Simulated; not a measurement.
# Polarisability and absorbance of two-dimensional BiP (model structure)

Wanted: the polarisability per area and the absorbance of a BiP (model structure) sheet. The cell was made here by substitution or stacking, whether or not such a phase is known.

Program: an electronic-structure code. Level of theory: DFT, PBE, plane-wave PAW, default files, scalar-relativistic, independent-particle optical response without local fields. Results are calculated unless marked as measured.

## Step 1: Starting point

The cell holds 2 atoms: 1 Bi and 1 P. Its edges and angles: a = 4.111 Å, b = 4.111 Å, c = 26.508 Å, α = 90.0°, β = 90.0°, γ = 60.0°. All As replaced by Bi in a single layer of AsP. Vacuum lies along c. The height across the vacuum is the one that the program set for its solve, not the one typed.

## Step 2: Relaxation

The structure was built or cut out here, so it is relaxed before any spectrum is computed.

This step: DFT, PBE, plane-wave PAW, default files, scalar-relativistic, relaxation.

Input file input.yaml:

```yaml
crystal:
  lattice:
    - [4.11086355, 0.0, 0.0]
    - [2.05543178, 3.56011227, 0.0]
    - [0.0, 0.0, 17.21363121]
  atoms:
    - { symbol: Bi, position: [0.66666667, 0.66666667, 0.53932318] }
    - { symbol: P, position: [0.0, 0.0, 0.46067682] }
  periodic: [true, true, false]
kpoints:
  mp_grid: { grid: [8, 8, 1] }
scf:
  occupations: { method: fermi_dirac, width: 0.05 }
hamiltonian:
  xc: pbe
  pseudopotentials: { kind: paw }
output:
  forces: true
  stress: true
relax:
  f_tol: 0.02
  max_steps: 50
  cell: {}
```

Run with:

```console
> dft run input.yaml --threads 4 --pin off --max-ram 8192MiB --backend cpu --events-out ev --progress --plain --runs-dir out
```

Numbers of over 12 decimals in the logs are rounded to 6 here.

Log:

```text
Warning: crystal.periodic: the lattice vector that does not repeat stood 0.000° off the slab's normal, 17.214 Å along it as the deck builds it. The run solves the slab on a vector along the normal, 26.508 Å long, with every atom where it was (on the deck's vector they left 15.86 Å outside them, and the widest stretch free of ions among them is 1.35 Å). A fractional position that the run reports is one of the run's ce [...]
crystal.periodic: the lattice vector that does not repeat stood 0.000° off the slab's normal, 17.214 Å along it as the deck builds it. The run solves the slab on a vector along the normal, 26.508 Å long, with every atom where it was (on the deck's vector they left 15.86 Å outside them, and the widest stretch free of ions among them is 1.35 Å). A fractional position that the run reports is one of the run's cell, which [...]
Engine: dft, x86_64-unknown-linux-gnu
Pseudopotentials: kind: paw
Pseudopotential: Bi, paw, valence charge 15, recommended cutoff 420 eV (normal), Bi.paw
Pseudopotential: P, paw, valence charge 5, recommended cutoff 420 eV (normal), P.paw
Functional definition: PBE
  parameter kappa = 0.804
  parameter beta = 0.066725
  exchange = pbe_x(kappa = kappa, mu = beta*pi^2/3)
  correlation = pbe_c(beta = beta)
Crystal: 2 atoms, lattice volume = 387.942 Å³
Basis set: ecut = 420 eV, 7541 PW (Γ), exchange–correlation on 60×60×360 points (8 copies of the dense FFT grid, shifted against one another)
Bands: 14, of which v1, the nominal top of the filled ones, is band 10 counted from 1 (9 counted from 0)
Symmetry: 6 space group operations
Space group: P3m1 (ITA 156), of the structure as read, at distance tolerance 7.3e-5 Å
k-points: 10 of 64 (time reversal used)
Non-local potential: Bi, projectors of the file, l = 0: 2, l = 1: 2, l = 2: 2, l = 3: 2
Non-local potential: P, projectors of the file, l = 0: 2, l = 1: 2, l = 2: 2
PAW form: soft (Blöchl's): semilocal exchange-correlation on the pseudo side does not see the compensation charge
PAW one-centre angular grid: Bi, 590 points (default); XC on 64 Gauss nodes
PAW one-centre angular grid: P, 110 points (default); XC on 64 Gauss nodes
Initial density: superposition of atomic densities (neutral atoms: chi_scale 0, normalization atom), corrected by the library's trained network
Initial wavefunctions: pseudopotential atomic-orbital guess
Functional: x = pbe(κ = 0.804, μ = 0.219515), c = pbe(β = 0.066725)
SCF iter   1: F=—  HF=-13151.638397 eV  |F-HF|=—  |Δ(HF+E_count)|=         —  Δρ=1.16e-3  dr2=1.04e-2  ethr=1.77e-3  ⟨swp⟩=11.6  Hψ=1317  notcnv=0
preconditioner: auto → none  [insulator: Δε(μ)=0.442 eV  Ē_g=8.360 eV  σ=0.050 eV  W_gap=0.96  n_scr=14 (ndim 8)  ℏωp=6.0 eV  f_vac=0.776  D(μ)=0.04/eV (n_scr^D=0)  ε∞_Penn≈1.5]
SCF iter   2: F=—  HF=-13151.639406 eV  |F-HF|=—  |Δ(HF+E_count)|=   1.01e-3  Δρ=6.16e-4  dr2=8.35e-3  ethr=5.19e-5  ⟨swp⟩=2.9  Hψ=402  notcnv=0
SCF iter   3: F=—  HF=-13151.640337 eV  |F-HF|=—  |Δ(HF+E_count)|=   9.31e-4  Δρ=6.71e-4  dr2=1.47e-2  ethr=4.17e-5  ⟨swp⟩=3.3  Hψ=269  notcnv=0
SCF iter   4: F=—  HF=-13151.639016 eV  |F-HF|=—  |Δ(HF+E_count)|=   1.32e-3  Δρ=2.05e-4  dr2=5.51e-4  ethr=4.17e-5  ⟨swp⟩=1.9  Hψ=162  notcnv=0
SCF iter   5: F=—  HF=-13151.639601 eV  |F-HF|=—  |Δ(HF+E_count)|=   5.85e-4  Δρ=6.78e-5  dr2=2.06e-5  ethr=2.76e-6  ⟨swp⟩=3.5  Hψ=287  notcnv=0
SCF iter   6: F=—  HF=-13151.639633 eV  |F-HF|=—  |Δ(HF+E_count)|=   3.20e-5  Δρ=2.73e-5  dr2=3.26e-6  ethr=1.03e-7  ⟨swp⟩=3.2  Hψ=282  notcnv=0
SCF iter   7: F=—  HF=-13151.639639 eV  |F-HF|=—  |Δ(HF+E_count)|=   5.40e-6  Δρ=9.59e-6  dr2=6.57e-7  ethr=1.63e-8  ⟨swp⟩=2.6  Hψ=271  notcnv=0
SCF iter   8: F=-13151.639638 eV  HF=-13151.639638 eV  |F-HF|=3.98e-8  |Δ(HF+E_count)|=   1.38e-7  Δρ=2.62e-6  dr2=5.57e-8  ethr=5.00e-10  ⟨swp⟩=5.1  Hψ=751  notcnv=0
SCF 1 converged in 8 iterations: F = -13151.639638 eV  dr2 = 5.57e-8
  greatest PAW one-centre occupation: 0.988 electrons in one spin orbital (limit 2), on the Bi atom at site 0 (counted from 0), in its partial waves of l = 2
relax step   1: F+E_penalty+E_count = -13151.63963834 eV  Δ(F+E_penalty+E_count) = +0.000e0 eV  max|allowed force component| = 3.283e-1 eV/Å  Δτ_max = 0.0000 Å  P = -1.937 N/m  Ω = 387.942 Å³  fix = [c, alpha, beta]  reactions: c +0.000 N/m  (8 SCF iters, dr2 threshold 1.00e-7 eV, accepted)
Crystal: 2 atoms, lattice volume = 359.458 Å³
Basis set: ecut = 420 eV, 7097 PW (Γ), exchange–correlation on 60×60×360 points (8 copies of the dense FFT grid, shifted against one another)
Initial density: handed on by an earlier stage of this run
Initial wavefunctions: those handed on with the density
iter 1 solved again at ethr=2.70e-4 eV; its pass at ethr=3.10e-3 eV (dr2=5.39e-2 eV) is discarded
SCF iter   1: F=—  HF=-13151.671650 eV  |F-HF|=—  |Δ(HF+E_count)|=         —  Δρ=3.03e-3  dr2=5.44e-2  ethr=2.70e-4  ⟨swp⟩=2.2  Hψ=1512  notcnv=0
preconditioner: auto → none  [insulator: Δε(μ)=1.260 eV  Ē_g=8.241 eV  σ=0.050 eV  W_gap=1.00  n_scr=14 (ndim 8)  ℏωp=6.2 eV  f_vac=0.766  D(μ)=0.00/eV (n_scr^D=0)  ε∞_Penn≈1.6]
SCF iter   2: F=—  HF=-13151.654451 eV  |F-HF|=—  |Δ(HF+E_count)|=   1.72e-2  Δρ=1.37e-3  dr2=5.16e-3  ethr=2.70e-4  ⟨swp⟩=3.9  Hψ=323  notcnv=0
SCF iter   3: F=—  HF=-13151.653929 eV  |F-HF|=—  |Δ(HF+E_count)|=   5.22e-4  Δρ=6.82e-4  dr2=5.24e-3  ethr=2.58e-5  ⟨swp⟩=3.2  Hψ=291  notcnv=0
SCF iter   4: F=—  HF=-13151.656896 eV  |F-HF|=—  |Δ(HF+E_count)|=   2.97e-3  Δρ=9.55e-4  dr2=3.57e-2  ethr=2.58e-5  ⟨swp⟩=3.8  Hψ=284  notcnv=0  recentre
SCF iter   5: F=—  HF=-13151.653478 eV  |F-HF|=—  |Δ(HF+E_count)|=   3.42e-3  Δρ=1.64e-4  dr2=5.64e-5  ethr=2.58e-5  ⟨swp⟩=3.7  Hψ=277  notcnv=0
SCF iter   6: F=—  HF=-13151.653491 eV  |F-HF|=—  |Δ(HF+E_count)|=   1.32e-5  Δρ=1.70e-5  dr2=8.88e-7  ethr=2.82e-7  ⟨swp⟩=3.4  Hψ=282  notcnv=0
SCF iter   7: F=-13151.653492 eV  HF=-13151.653492 eV  |F-HF|=7.19e-9  |Δ(HF+E_count)|=   2.98e-7  Δρ=5.38e-6  dr2=4.88e-8  ethr=1.00e-9  ⟨swp⟩=7.7  Hψ=724  notcnv=0
SCF 2 converged in 7 iterations: F = -13151.653492 eV  dr2 = 4.88e-8
relax step   2: F+E_penalty+E_count = -13151.65349177 eV  Δ(F+E_penalty+E_count) = -1.385e-2 eV  max|allowed force component| = 1.308e0 eV/Å  Δτ_max = 0.1221 Å  P = -1.770 N/m  Ω = 359.458 Å³  energy of the carried Pulay correction = +7.045e-4 eV  fix = [c, alpha, beta]  reactions: c -0.000 N/m  (7 SCF iters, dr2 threshold 2.00e-7 eV, accepted)
Crystal: 2 atoms, lattice volume = 362.671 Å³
Basis set: ecut = 420 eV, 7145 PW (Γ), exchange–correlation on 60×60×360 points (8 copies of the dense FFT grid, shifted against one another)
iter 1 solved again at ethr=7.95e-5 eV; its pass at ethr=3.10e-3 eV (dr2=1.59e-2 eV) is discarded
SCF iter   1: F=—  HF=-13151.746981 eV  |F-HF|=—  |Δ(HF+E_count)|=         —  Δρ=1.62e-3  dr2=1.54e-2  ethr=7.95e-5  ⟨swp⟩=2.2  Hψ=1350  notcnv=0
preconditioner: auto → none  [insulator: Δε(μ)=1.291 eV  Ē_g=8.395 eV  σ=0.050 eV  W_gap=1.00  n_scr=14 (ndim 8)  ℏωp=6.2 eV  f_vac=0.774  D(μ)=0.00/eV (n_scr^D=0)  ε∞_Penn≈1.5]
SCF iter   2: F=—  HF=-13151.742027 eV  |F-HF|=—  |Δ(HF+E_count)|=   4.95e-3  Δρ=7.03e-4  dr2=2.43e-3  ethr=7.69e-5  ⟨swp⟩=3.4  Hψ=307  notcnv=0
SCF iter   3: F=—  HF=-13151.743388 eV  |F-HF|=—  |Δ(HF+E_count)|=   1.36e-3  Δρ=7.27e-4  dr2=1.65e-2  ethr=1.22e-5  ⟨swp⟩=3.6  Hψ=280  notcnv=0  recentre
SCF iter   4: F=—  HF=-13151.741687 eV  |F-HF|=—  |Δ(HF+E_count)|=   1.70e-3  Δρ=3.11e-4  dr2=6.64e-4  ethr=1.22e-5  ⟨swp⟩=2.7  Hψ=232  notcnv=0
SCF iter   5: F=—  HF=-13151.741634 eV  |F-HF|=—  |Δ(HF+E_count)|=   5.30e-5  Δρ=7.21e-5  dr2=9.39e-6  ethr=3.32e-6  ⟨swp⟩=2.3  Hψ=200  notcnv=0
SCF iter   6: F=—  HF=-13151.741652 eV  |F-HF|=—  |Δ(HF+E_count)|=   1.83e-5  Δρ=1.40e-5  dr2=7.24e-7  ethr=4.70e-8  ⟨swp⟩=3.1  Hψ=273  notcnv=0
SCF iter   7: F=-13151.741652 eV  HF=-13151.741652 eV  |F-HF|=7.97e-9  |Δ(HF+E_count)|=   2.80e-8  Δρ=4.01e-6  dr2=4.07e-8  ethr=1.00e-9  ⟨swp⟩=7.4  Hψ=692  notcnv=0
SCF 3 converged in 7 iterations: F = -13151.741652 eV  dr2 = 4.07e-8
  greatest PAW one-centre occupation: 0.987 electrons in one spin orbital (limit 2), on the Bi atom at site 0 (counted from 0), in its partial waves of l = 2
relax step   3: F+E_penalty+E_count = -13151.74165215 eV  Δ(F+E_penalty+E_count) = -8.816e-2 eV  max|allowed force component| = 3.019e-1 eV/Å  Δτ_max = 0.0614 Å  P = -1.286 N/m  Ω = 362.671 Å³  energy of the carried Pulay correction = +6.223e-4 eV  fix = [c, alpha, beta]  reactions: c -0.000 N/m  (7 SCF iters, dr2 threshold 2.00e-7 eV, accepted)
[...]
relax step   4: F+E_penalty+E_count = -13151.76445478 eV  Δ(F+E_penalty+E_count) = -2.280e-2 eV  max|allowed force component| = 1.680e-2 eV/Å  Δτ_max = 0.0082 Å  P = -0.470 N/m  Ω = 353.050 Å³  energy of the carried Pulay correction = +8.704e-4 eV  fix = [c, alpha, beta]  reactions: c -0.000 N/m  (7 SCF iters, dr2 threshold 2.00e-7 eV, accepted)
[...]
relax step   5: F+E_penalty+E_count = -13151.76833255 eV  Δ(F+E_penalty+E_count) = -3.878e-3 eV  max|allowed force component| = 1.476e-2 eV/Å  Δτ_max = 0.0064 Å  P = -0.179 N/m  Ω = 348.189 Å³  energy of the carried Pulay correction = +9.982e-4 eV  fix = [c, alpha, beta]  reactions: c -0.000 N/m  (6 SCF iters, dr2 threshold 2.00e-7 eV, accepted)
[...]
relax step   6: F+E_penalty+E_count = -13151.76887522 eV  Δ(F+E_penalty+E_count) = -5.427e-4 eV  max|allowed force component| = 3.179e-3 eV/Å  Δτ_max = 0.0016 Å  P = -0.019 N/m  Ω = 345.999 Å³  energy of the carried Pulay correction = +1.056e-3 eV  fix = [c, alpha, beta]  reactions: c -0.000 N/m  (6 SCF iters, dr2 threshold 6.20e-8 eV, accepted)
Basis set: ecut = 420 eV, 6809 PW (Γ), exchange–correlation on 54×54×360 points (8 copies of the dense FFT grid, shifted against one another)
Initial wavefunctions: pseudopotential atomic-orbital guess (no wavefunctions were taken with the density)
iter 1 solved again at ethr=1.26e-6 eV; its pass at ethr=3.10e-3 eV (dr2=2.52e-4 eV) is discarded
SCF iter   1: F=—  HF=-13151.767925 eV  |F-HF|=—  |Δ(HF+E_count)|=         —  Δρ=5.03e-5  dr2=1.66e-6  ethr=1.26e-6  ⟨swp⟩=5.3  Hψ=1990  notcnv=0
preconditioner: auto → none  [insulator: Δε(μ)=1.448 eV  Ē_g=8.610 eV  σ=0.050 eV  W_gap=1.00  n_scr=14 (ndim 8)  ℏωp=6.3 eV  f_vac=0.772  D(μ)=0.00/eV (n_scr^D=0)  ε∞_Penn≈1.5]
SCF iter   2: F=—  HF=-13151.767950 eV  |F-HF|=—  |Δ(HF+E_count)|=   2.52e-5  Δρ=2.37e-5  dr2=4.39e-7  ethr=8.29e-9  ⟨swp⟩=3.0  Hψ=309  notcnv=0
SCF iter   3: F=—  HF=-13151.767952 eV  |F-HF|=—  |Δ(HF+E_count)|=   1.14e-6  Δρ=1.25e-5  dr2=5.75e-6  ethr=2.20e-9  ⟨swp⟩=2.9  Hψ=267  notcnv=0  recentre
SCF iter   4: F=—  HF=-13151.767951 eV  |F-HF|=—  |Δ(HF+E_count)|=   6.11e-7  Δρ=5.43e-6  dr2=7.72e-8  ethr=2.20e-9  ⟨swp⟩=3.4  Hψ=286  notcnv=0
SCF iter   5: F=—  HF=-13151.767951 eV  |F-HF|=—  |Δ(HF+E_count)|=   2.90e-8  Δρ=8.65e-7  dr2=9.10e-10  ethr=3.86e-10  ⟨swp⟩=1.9  Hψ=163  notcnv=0
SCF iter   6: F=—  HF=-13151.767951 eV  |F-HF|=—  |Δ(HF+E_count)|=   1.47e-9  Δρ=2.51e-7  dr2=2.21e-10  ethr=4.55e-12  ⟨swp⟩=3.3  Hψ=298  notcnv=0
SCF iter   7: F=—  HF=-13151.767951 eV  |F-HF|=—  |Δ(HF+E_count)|=  6.00e-11  Δρ=5.13e-8  dr2=1.72e-11  ethr=1.10e-12  ⟨swp⟩=2.6  Hψ=279  notcnv=0
SCF iter   8: F=-13151.767951 eV  HF=-13151.767951 eV  |F-HF|=7.28e-12  |Δ(HF+E_count)|=  9.09e-12  Δρ=1.36e-8  dr2=6.81e-13  ethr=1.00e-12  ⟨swp⟩=10.0  Hψ=875  notcnv=0
SCF 7 converged in 8 iterations: F = -13151.767951 eV  dr2 = 6.81e-13
relax step   7: F+E_penalty+E_count = -13151.76795105 eV  Δ(F+E_penalty+E_count) = +9.242e-4 eV  max|allowed force component| = 2.754e-3 eV/Å  Δτ_max = 0.0000 Å  P = -0.022 N/m  Ω = 345.999 Å³  fix = [c, alpha, beta]  reactions: c -0.000 N/m  stress off target by 2.17e-2 N/m on what of the cell is left free  SCF on the basis re-selected at this cell (its energy is not comparable with the rows above)  (8 SCF iters)
basis re-selected at this cell: Δ(F+E_penalty+E_count) = +9.242e-4 eV, ΔP = -0.003 N/m vs the last step (what re-selecting the basis moved, of the pressure what is left beyond the Pulay correction that the steps carried, after the strain that the cell walked since its last selection, with what the two solves' SCF thresholds leave and, on support functions, any second-order correction that the steps lacked; it is no measure of the basis error at this ecutwfc). The dense FFT grid was sized anew with the basis: this SCF ran on 27×27×180 points, the steps before it on 30×30×180, so part of this shift can come from that change (see relax.cell in the input reference). [rest of the remark cut]
SCF converged after 8 iterations
Free energy (F): -13151.767951 eV
Harris-Foulkes:  -13151.767951 eV  (|F-HF|=7.28e-12)
Internal energy: -13151.767951 eV  (E = F + TS)
E sigma→0 (E₀):  -13151.767951 eV
Entropy (-TS):   -0.000000 eV (-0.000 meV/atom)
Fermi energy:    -4.472930 eV
--- Per-component energies (eV) ---
  E_band       = -373.587879
  E_kinetic    = 369.756306
  E_local      = -17342.659651  (includes V_loc(G=0)·N_el)
  E_nonlocal   = 594.150952
  E_hartree    = 8250.834681
  E_xc         = -210.637879
  E_vxc        = -202.153161  (∫ρ·V_xc dr)
  E_paw        = -11233.101545  (= ΣΔE_a)
  E_vpaw       = -294.351251  (= ΣTr[D̂ρ^β])
  E_aug_tail   = -0.000431  (compensation charges beyond the density's cutoff)
  E_ewald      = 6419.889617
  E_smearing   = -0.000000  (= −TS)
  E_closure    = -0.000000  (closes the sum)
  Σ components = -13151.767951   (vs F -13151.767951, Δ=0.00e0)
--- Forces (eV/Å), atoms counted from 1 ---
  atom   1  Bi    -0.00000000     0.00000000    -0.00275382
  atom   2  P      0.00000000    -0.00000000     0.00275411
  max |Σ_I F_I| component: 2.82e-7 eV/Å
--- 2D stress c σ (N/m, compression-positive) ---
       -0.021740      -0.000000       0.000000
       -0.000000      -0.021740       0.000000
        0.000000       0.000000      -0.000000
  P = ½ c Tr σ = -0.0217 N/m
--- Relaxed structure (6 steps of the walk, 6 accepted, 1 SCFs on fresh bases) ---
  F+E_penalty+E_count = -13151.76795105 eV   max|allowed force component| = 2.754e-3 eV/Å   (the final SCF, on the basis selected at the relaxed cell)
  cell:  # Å, volume = 345.9991 Å³
    - [3.882282, -2.726235776086349e-9, 0]
    - [1.941141, 3.362155, 0]
    - [0, 0, 26.507579]
  atoms:
    - { symbol: Bi, position: [0.666667, 0.666667, 0.352509] }
    - { symbol: P, position: [1.079383514545138e-17, 0, 0.296877] }
```

Wall time 6.3 s (4 threads of Intel Xeon 6975P-C (Granite Rapids), shared host); peak memory 0.63 GiB.

With the open boundary the program solves in a cell lengthened to 26.5 Å along the normal; volumes below are of that cell.

The steps of the relaxation:

| step | energy less that of the first step (eV) | largest force component (eV/Å) | volume (Å³) |
| --- | --- | --- | --- |
| 1 | 0.0000 | 0.3283 | 387.94 |
| 2 | -0.0139 | 1.3076 | 359.46 |
| 3 | -0.1020 | 0.3019 | 362.67 |
| 4 | -0.1248 | 0.0168 | 353.05 |
| 5 | -0.1287 | 0.0148 | 348.19 |
| 6 | -0.1292 | 0.0032 | 346.00 |
| 7* | -0.1283 | 0.0028 | 346.00 |

Relaxation steps marked * repeat the geometry before them on a plane-wave basis chosen anew for their cell, so energy and pressure can jump there.

The run keeps the 6 symmetry operations that it works with, so distortions that break them were not tested.

| cell as run | before | after | change |
| --- | --- | --- | --- |
| a (Å) | 4.111 | 3.882 | -5.6 % |
| b (Å) | 4.111 | 3.882 | -5.6 % |

The atoms that moved most (Å, along periodic axes as changes of fractional coordinates times the final cell, across vacuum about the mean position):

| atom | dx | dy | dz | length |
| --- | --- | --- | --- | --- |
| Bi1 | 0.000 | 0.000 | 0.060 | 0.060 |
| P2 | 0.000 | 0.000 | -0.060 | 0.060 |

The relaxed structure:

```cif
data_structure
_symmetry_space_group_name_H-M 'P 1'
_symmetry_Int_Tables_number 1
_cell_length_a 3.8823
_cell_length_b 3.8823
_cell_length_c 26.5076
_cell_angle_alpha 90.000
_cell_angle_beta 90.000
_cell_angle_gamma 60.000
_cell_volume 346.00
loop_
_atom_site_label
_atom_site_type_symbol
_atom_site_fract_x
_atom_site_fract_y
_atom_site_fract_z
_atom_site_occupancy
Bi1 Bi 0.66667 0.66667 0.35251 1
P2 P 0.00000 0.00000 0.29688 1
```

The relaxation ends with a largest force component of 0.0028 eV/Å.

(Part 1 of 2 ends here.)

[Logs are printed without paths, hosts, clocks, repeated set-up lines and the standing remarks that a program may print on its own settings, such as how far it seeks lower states.]

[Hosts, paths, dates, database ids (printed as entryN), source tags and the programs' standing remarks are cut or masked in the printed files.]
